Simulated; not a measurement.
# V_Si (Si site 1) in SiC (P6_3mc), charge −1, part 3 of 3

How does the lattice of SiC (P6_3mc) respond to V_Si (Si site 1) at charge −1, and which states lie at the filling edge? The model is a cell of 96 host atoms with 1 Si taken out.

Plane-wave PAW DFT, r2SCAN; relaxation and single points of a defect supercell at fixed charge in a uniform background.

So far. Step 3 (Single point): Under r2SCAN at the zone centre alone, the highest filled state is spin up, spread over 12 of 95 atoms, and the lowest empty one, 1.58 eV above it, is spin down, spread over 6 of 95 atoms.

### Step 4. A variation

Level of this step: plane-wave PAW DFT, r2SCAN; relaxation of a defect supercell at fixed charge, one choice changed.

The first relaxation is repeated from another random start, with a change in its input.

The input, qm1_M3.try0/input.yaml:

```yaml
crystal:
  lattice:
    - [4.61640126, 2.66528051, 0.0]
    - [-4.61640126, 2.66528051, 0.0]
    - [0.0, 0.0, 10.07645233]
  atoms:
    - { symbol: Si, position: [0.0, 0.0, 0.49984802] }
    - { symbol: Si, position: [0.33333333, 0.66666667, 0.49984802] }
    - { symbol: Si, position: [0.66666667, 0.33333333, 0.49984802] }
    - { symbol: Si, position: [0.0, 0.66666667, 0.24991346] }
    - { symbol: Si, position: [0.33333333, 0.33333333, 0.24991346] }
    - { symbol: Si, position: [0.66666667, 0.0, 0.24991346] }
    - { symbol: Si, position: [0.0, 0.33333333, 0.749914] }
    - { symbol: Si, position: [0.33333333, 0.0, 0.749914] }
    - { symbol: Si, position: [0.66666667, 0.66666667, 0.749914] }
    - { symbol: Si, position: [0.0, 0.0, 0.99984839] }
    - { symbol: Si, position: [0.33333333, 0.66666667, 0.99984839] }
    - { symbol: Si, position: [0.66666667, 0.33333333, 0.99984839] }
    - { symbol: C, position: [0.0, 0.0, 0.18727964] }
    - { symbol: C, position: [0.33333333, 0.66666667, 0.18727964] }
    - { symbol: C, position: [0.66666667, 0.33333333, 0.18727964] }
    - { symbol: C, position: [0.0, 0.0, 0.68728286] }
    - { symbol: C, position: [0.33333333, 0.66666667, 0.68728286] }
    - { symbol: C, position: [0.66666667, 0.33333333, 0.68728286] }
    - { symbol: C, position: [0.0, 0.66666667, 0.43794789] }
    - { symbol: C, position: [0.33333333, 0.33333333, 0.43794789] }
    - { symbol: C, position: [0.66666667, 0.0, 0.43794789] }
    - { symbol: C, position: [0.0, 0.33333333, 0.93794574] }
    - { symbol: C, position: [0.33333333, 0.0, 0.93794574] }
    - { symbol: C, position: [0.66666667, 0.66666667, 0.93794574] }
  supercell: [2, 2, 1]
  defects: [{ vacancy: 72 }]
total_charge: -1
basis:
  ecutwfc: 500
  xc_grid: 2
hamiltonian:
  xc: r2scan
kpoints:
  mp_grid: { grid: [1, 1, 1] }
magnetization:
  spin_polarized: true
  initial_magnetization: 3
  spin_locking: { lock_magnetization: hard }
scf:
  occupations: { method: fermi_dirac, width: 0.01 }
  max_iter: 80
output:
  forces: true
  charged_corrections:
    epsilon: [7.09, 7.09, 7.4]
    static_epsilon: [10.4, 10.4, 11.11]
    defect_position: [0.5, 0.5, 0.499848]
relax:
  f_tol: 0.01
  max_steps: 40
  random_displacement: { amplitude: 0.3, seed: 633 }
```

Started as:

```bash
> dft run input.yaml --threads 4 --pin off --max-ram 9420MiB --backend cpu --events-out ev --progress --plain --runs-dir out
```

Numbers of over 12 decimals in the logs are rounded to 6 here.

Output:

```text
[...]
Crystal: 95 atoms, lattice volume = 991.846 Å³
Basis set: ecut = 500 eV, 25243 PW (Γ), exchange–correlation on 160×160×150 points (8 copies of the dense FFT grid, shifted against one another)
Bands: 287, of which v1, the nominal top of the filled ones, is band 191 counted from 1 (190 counted from 0)
Symmetry: 1 space group operations
k-points: 1
[...]
Starting moments: Σ|m| = 3 μB on 95 of 95 sites
[...]
SCF iter   1: F=—  HF=-42107.878265 eV  |F-HF|=—  |Δ(HF+E_count)|=         —  Δρ=8.07e-2 (↑8.07e-2 ↓8.04e-2)  dr2=3.34e2  dr2_τ=8.67e0  dr2_m=5.49e-1  M=3.000 μB ∫|m|=3.015 μB  β_m=1.20  ethr=3.10e-3  ⟨swp⟩=6.0  Hψ=2632  notcnv=0  defer=72
[...]
SCF iter  13: F=-42027.200786 eV  HF=-42027.200786 eV  |F-HF|=1.92e-7  |Δ(HF+E_count)|=   8.64e-7  Δρ=4.35e-6 (↑4.35e-6 ↓4.29e-6)  dr2=5.71e-7  dr2_τ=3.39e-9  dr2_m=6.80e-9  M=3.000 μB ∫|m|=3.586 μB  ethr=6.56e-10  ⟨swp⟩=3.0  Hψ=1344  notcnv=0
SCF 1 converged in 13 iterations: F = -42027.200786 eV  dr2 = 5.71e-7
[...]
relax step   1: F+E_penalty+E_count = -42027.20078613 eV  Δ(F+E_penalty+E_count) = +0.000e0 eV  max|allowed force component| = 2.562e1 eV/Å  Δτ_max = 0.0000 Å  (13 SCF iters, dr2 threshold 2.50e-6 eV, accepted)
[...]
relax step   2: F+E_penalty+E_count = -42089.82025075 eV  Δ(F+E_penalty+E_count) = -6.262e1 eV  max|allowed force component| = 1.206e1 eV/Å  Δτ_max = 0.1949 Å  (9 SCF iters, dr2 threshold 1.00e-4 eV, accepted)
[...]
relax step   5: F+E_penalty+E_count = -42126.71959076 eV  Δ(F+E_penalty+E_count) = -7.184e-3 eV  max|allowed force component| = 2.000e-2 eV/Å  Δτ_max = 0.0134 Å  (8 SCF iters, dr2 threshold 4.04e-7 eV, accepted)
[...]
relax step   6: F+E_penalty+E_count = -42126.71967796 eV  Δ(F+E_penalty+E_count) = -8.720e-5 eV  max|allowed force component| = 1.348e-3 eV/Å  Δτ_max = 0.0009 Å  (6 SCF iters, accepted)
NSCF: frozen V_eff on 1 k-points
[...]
SCF 7 converged in 2 iterations: F = -42126.719678 eV  dr2 = 2.21e-8
[...]
SCF converged after 2 iterations
[...]
Magnetization: 3.0000 μB (192.0000 up, 189.0000 down)
Absolute magnetization: 3.4286 μB (∫|ρ↑−ρ↓|, with the PAW one-centre terms)
[...]
Per-site moments (μB) at R_I (Å): [(0.000904361, 0.776029), (-0.00176607, 0.754815), (-0.00176388, 0.754804), [... 92 left out ...]
Free energy (F): -42126.719678 eV
[...]
Internal energy: -42126.719678 eV  (E = F + TS)
E sigma→0 (E₀):  -42126.719678 eV
Fermi energy:    10.232549 (↑ 10.640372, ↓ 10.165628) eV
[...]
--- Forces (eV/Å), atoms counted from 1 ---
  atom   1  Si     0.00002032    -0.00032149     0.00013457
  atom   2  Si     0.00006659    -0.00111595     0.00056098
  atom   3  Si     0.00023465    -0.00064055     0.00056745
  [... 23 atoms left out ...]
  atom  27  Si    -0.00069750     0.00070075     0.00060829
  [... 17 atoms left out ...]
  atom  45  C     -0.00019171    -0.00017689     0.00037728
  [... 4 atoms left out ...]
  atom  50  Si    -0.00023384     0.00006940     0.00022582
  [... 16 atoms left out ...]
  atom  67  C      0.00019475    -0.00058820     0.00063890
  [... 5 atoms left out ...]
  atom  73  Si     0.00035984    -0.00004839     0.00051963
  atom  74  Si    -0.00063907     0.00000218     0.00000482
  [... 12 atoms left out ...]
  atom  87  C     -0.00033683     0.00011039    -0.00087612
  [... 3 atoms left out ...]
  atom  91  C     -0.00018147    -0.00012905     0.00067651
  [... 4 atoms left out ...]
  max |Σ_I F_I| component: 1.12e-2 eV/Å
[...]
--- Band table (eV) ---
[...]
--- Relaxed structure (6 steps of the walk, 6 accepted, 0 SCFs on fresh bases) ---
  F+E_penalty+E_count = -42126.71967796 eV   max|allowed force component| = 1.348e-3 eV/Å
  atoms:
    - { symbol: Si, position: [0.000215, -0.001804, 0.498235] }
    - { symbol: Si, position: [0.168683, 0.332088, 0.498835] }
    - { symbol: Si, position: [0.334100, 0.166652, 0.498838] }
[...]
- { symbol: Si, position: [0.335564, 0.665857, 0.498836] }
[...]
- { symbol: C, position: [0.318482, 0.498975, 0.430529] }
[...]
- { symbol: Si, position: [0.667882, 0.333539, 0.498840] }
[...]
- { symbol: C, position: [0.500991, 0.316440, 0.430531] }
    [... 5 atoms left out ...]
    - { symbol: Si, position: [0.666418, 0.831288, 0.498836] }
    - { symbol: Si, position: [0.833309, 0.664394, 0.498840] }
    [... 12 atoms left out ...]
    - { symbol: C, position: [0.500990, 0.498971, 0.702887] }
    [... 3 atoms left out ...]
    - { symbol: C, position: [0.683515, 0.681492, 0.430530] }
    [... 4 atoms left out ...]
```

Run time: 3.2 min. Hardware: 4 threads of Arm Neoverse V1, shared host; peak memory 2.5 GiB.

The change under test: another random start. Keys that steer the run, such as step limits, occupations and the start, can differ too, as the input shows.

The steps of the relaxation:

| step | energy less that of the first step (eV) | largest force component (eV/Å) |
| --- | --- | --- |
| 1 | 0.0000 | 25.6214 |
| 2 | -62.6195 | 12.0581 |
| 3 | -95.8215 | 3.9028 |
| 4 | -99.5116 | 0.0804 |
| 5 | -99.5188 | 0.0200 |
| 6 | -99.5189 | 0.0013 |

The atoms that moved most (Å, from the sites as typed, ahead of the random displacement, the mean shift of all atoms taken out):

| atom | dx | dy | dz | length |
| --- | --- | --- | --- | --- |
| C67 | 0.146 | -0.085 | -0.059 | 0.179 |
| C91 | 0.000 | 0.169 | -0.059 | 0.179 |
| C45 | -0.146 | -0.084 | -0.059 | 0.179 |
| C87 | 0.000 | 0.000 | 0.173 | 0.173 |
| C24 | 0.000 | -0.014 | 0.004 | 0.015 |
| C93 | -0.013 | 0.007 | 0.004 | 0.015 |
| C94 | 0.013 | 0.007 | 0.004 | 0.015 |
| Si2 | 0.011 | 0.004 | 0.005 | 0.013 |

With the change (another random start) the relaxation ends 0.000 eV above the first, level with it.

From the caveats of place-levels on the r2SCAN run of this state at the zone centre alone, each cut to its opening words:

- charge −1 (3 μB): its only k-point is the zone centre, where a defect's energies can be off by tenths of an eV or more
- charge −1 (3 μB): flagged: stability check not made

The relaxation ends 1048 meV an atom lower than the displaced start, with a largest force component of 0.0013 eV/Å.

### Step 5. Summary of results

```yaml
charge: −1
total_moment: 3.00 μB, locked in the input
energy_gained_in_the_first_finished_relaxation_of_this_state_as_set_up: 3.92 eV, from the randomly displaced start
largest_displacement_from_the_ideal_sites: 0.18 Å
atoms_nearest_to_the_centre: C 2.06, C 2.06, C 2.06, C 2.07, Si 3.07, Si 3.07, Si 3.07, Si 3.07, Si 3.07, Si 3.07, Si 3.07, Si 3.07, Si 3.07, Si 3.08 Å
correction_by_place_levels_image_charge_and_alignment_r2scan: 0.42 eV
highest_filled_state_at_the_first_k_point: spin up, spread over 12 of 95 atoms
lowest_empty_state_at_the_first_k_point: 1.58 eV above it, spin down, spread over 6 of 95 atoms
largest_contact_hyperfine_coupling: 51 MHz (13C, C87)
```

What this shows: At charge −1 the cell relaxes by 3.92 eV from its start (a figure that depends in part on that start) in its first finished relaxation; after the last one (r2SCAN) atoms stand up to 0.18 Å from the ideal sites; at the first k-point the highest filled state is spread over 12 of 95 atoms and the lowest empty one lies 1.58 eV above it. place-levels (r2SCAN) holds charge −1 at 3 μB, and puts (0/−1) at 0.80 eV above the valence top, with a gap of 2.59 eV. The energy fell by 3.923 eV from the randomly displaced start; against the sites as typed, C45 ends farthest off, by 0.18 Å, once the mean shift is taken out. Against a neutral run at the same places, place-levels reads the difference in charge as narrow (1.70 Å where it is widest against the cell, wide from 1.75 Å); the carrier so read can be that of either run. With the change (another random start) the relaxation ends 0.000 eV above the first, level with it. Limits: sampling at the zone centre alone can move energies of charged and open-shell states by tenths of an eV or more in cells of this size; r2SCAN makes the gap too small and tends to spread out bound carriers.

[Logs are printed without paths, hosts, clocks, repeated set-up lines and the standing remarks that a program may print on its own settings, such as how far it seeks lower states.]

[Hosts, paths, dates, database ids (printed as entryN), source tags and the programs' standing remarks are cut or masked in the printed files.]

[A defect's name tells the site on which it was built; relaxed atoms can leave that site.]

[For some hosts the program warned that the k-mesh of the response run may be too coarse for force constants and the static dielectric constant; such warnings are not shown here.]
